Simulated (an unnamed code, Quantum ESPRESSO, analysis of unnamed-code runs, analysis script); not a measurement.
Records of electronic-structure calculations. Some values are withheld and marked by numbers in brackets.

**Where Al_i puts its levels in AlN (P6_3mc) (Quantum ESPRESSO)**

The cell holds 73 atoms: 37 Al and 36 N. Its edges and angles: a = 9.345 Å, b = 9.345 Å, c = 9.978 Å, α = 90.0°, β = 90.0°, γ = 120.0°. It derives from AlN (space group P6_3mc). Nearest the centre at fractional (0.768, 0.717, 0.095): Al73 at 0.79 Å, N60 at 1.75 Å, Al62 at 1.88 Å, N71 at 2.13 Å, Al70 at 2.15 Å, Al65 at 2.23 Å, N68 at 2.30 Å, N36 at 2.72 Å.

* method: Quantum ESPRESSO plane-wave DFT, PBEsol, GBRV 1.5 PBEsol potentials; relaxation of all atoms of a defect supercell (and 2 further levels or steps)
* program: Quantum ESPRESSO 7.5 and analysis script
* settings of one run: k points one point (1/4, 1/4, 1/4), cutoff 544.228 eV, 150 bands, potential files N: n_pbesol_v1.2.uspp.F.UPF, Al: al_pbesol_v1.uspp.F.UPF, valence N: 5.0, Al: 3.0 e, potential kinds N: us, Al: us, pp set GBRV 1.5 PBEsol, ecut scale 0.9, cell from relaxed with Quantum ESPRESSO at this level in an earlier run
* cost: 4 runs, 6.8 min in all on 4 MPI ranks of AMD EPYC 9R14 (Zen 4), shared host (the runs of this entry)
* notes: The program’s warnings: negative rho and the system is metallic, specify occupations. Where such a step puts a carrier into a host band, it costs more at these k-points than at the band edge (no band-filling term is applied), and its value means little; where the carrier stays bound, the too small gap or a large relaxation puts the step outside. Limits: one k-point off the zone centre stands for the whole zone; the host was not tested for a distortion of lower energy; PBEsol makes the gap too small and tends to spread out bound carriers.
* gap of the host: [1]
* level (plus 3/plus 1): [2]
* formation energy at charge plus 3, Fermi level at the valence top, the exchanged atoms from their elements: -0.37 eV
* formation energy at charge plus 2, Fermi level at the valence top, the exchanged atoms from their elements: 2.66 eV
* formation energy at charge plus 1, Fermi level at the valence top, the exchanged atoms from their elements: 5.39 eV

Q: Give the missing entries.

[1] gap of the host (AlN): 4.08 eV. With Quantum ESPRESSO, Al_i has (+3/+1) at 2.88 eV above the valence top and, in doubt (see the remarks), (+1/0) at 4.12 (just past the conduction bottom) eV, in a gap of 4.08 eV (charges 0 to +3 were run).
[2] level (plus 3/plus 1) (Al37N36 (Al_i)): 2.88 eV above the valence top. With Quantum ESPRESSO, Al_i has (+3/+1) at 2.88 eV above the valence top and, in doubt (see the remarks), (+1/0) at 4.12 (just past the conduction bottom) eV, in a gap of 4.08 eV (charges 0 to +3 were run).

[Hosts, paths, dates, database ids (printed as entryN), source tags and the programs' standing remarks are cut or masked in the printed files.]
